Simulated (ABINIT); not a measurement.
Planning a run of ABINIT 10.8.3 on NaHO (R3m). The input:

```
acell 3*1.0 Angstrom
rprim 
  1.905653384186 1.100229494321 2.540512334809
  -1.905653384186 1.100229494321 2.540512334809
  -0.000000000000 -2.200458988704 2.540512334782
ntypat 3
znucl 11 1 8
natom 3
typat 1 2 3
xred 
  0.014030000000 0.014030000000 0.014030000000
  0.613306000000 0.613306000000 0.613306000000
  0.485869000000 0.485869000000 0.485869000000
pp_dirpath "pseudos"
pseudos "Na.upf, H.upf, O.upf"
ecut 38
ngkpt 4 4 4
nshiftk 1
shiftk 0 0 0
kptopt 1
chksymbreak 0
istwfk *1
occopt 1
irdwfk 1
optdriver 4
nband 21
gwcalctyp 28
ecutsigx 38
symsigma 0
nkptgw 13
kptgw 
  0.0000000000 0.0000000000 0.0000000000
  0.2500000000 0.0000000000 0.0000000000
  0.5000000000 0.0000000000 0.0000000000
  0.2500000000 0.2500000000 0.0000000000
  0.5000000000 0.2500000000 0.0000000000
  -0.2500000000 0.2500000000 0.0000000000
  0.5000000000 0.5000000000 0.0000000000
  0.2500000000 0.2500000000 0.2500000000
  0.5000000000 0.2500000000 0.2500000000
  -0.2500000000 0.2500000000 0.2500000000
  0.5000000000 0.5000000000 0.2500000000
  -0.2500000000 0.5000000000 0.2500000000
  0.5000000000 0.5000000000 0.5000000000
bdgw 
  1 15
  1 15
  1 15
  1 15
  1 15
  1 15
  1 15
  1 15
  1 15
  1 15
  1 15
  1 15
  1 15
ecuteps 3.2
irdscr 1
ppmodel 1
irdqps 1
rhoqpmix 0.3
indata_prefix "in"
outdata_prefix "out"
tmpdata_prefix "tmp"
```

```sh
OMP_NUM_THREADS=1 mpirun -n 4 abinit run.abi > log
```

Q: How long will it take on 4 MPI ranks of Arm Neoverse V2, shared host, and how much memory?

It took 29 s; on shared hardware allow 14 s to 57 s. Peak host memory was 0.93 GiB.

[Paths, hosts, dates, memory and timing lines, banners, echoed tables and standing remarks are left out of the program output.]

[Logs are printed without paths, hosts, clocks, repeated set-up lines and the standing remarks that a program may print on its own settings, such as how far it seeks lower states.]

[Runs of the session that timed out or met a known fault of the program may be left out.]

[Hosts, paths, dates, database ids (printed as entryN), source tags and the programs' standing remarks are cut or masked in the printed files.]

[G0W0 gaps are taken among the corrected bands and points alone; a level outside them can change the order at an edge.]

[Where the unnamed code stands beside ABINIT at settings called matched, ABINIT's density can come from a denser mesh and the files from another edition; pairs whose starting gaps differed by over 0.03 eV were left out, so agreement reads better than it is.]
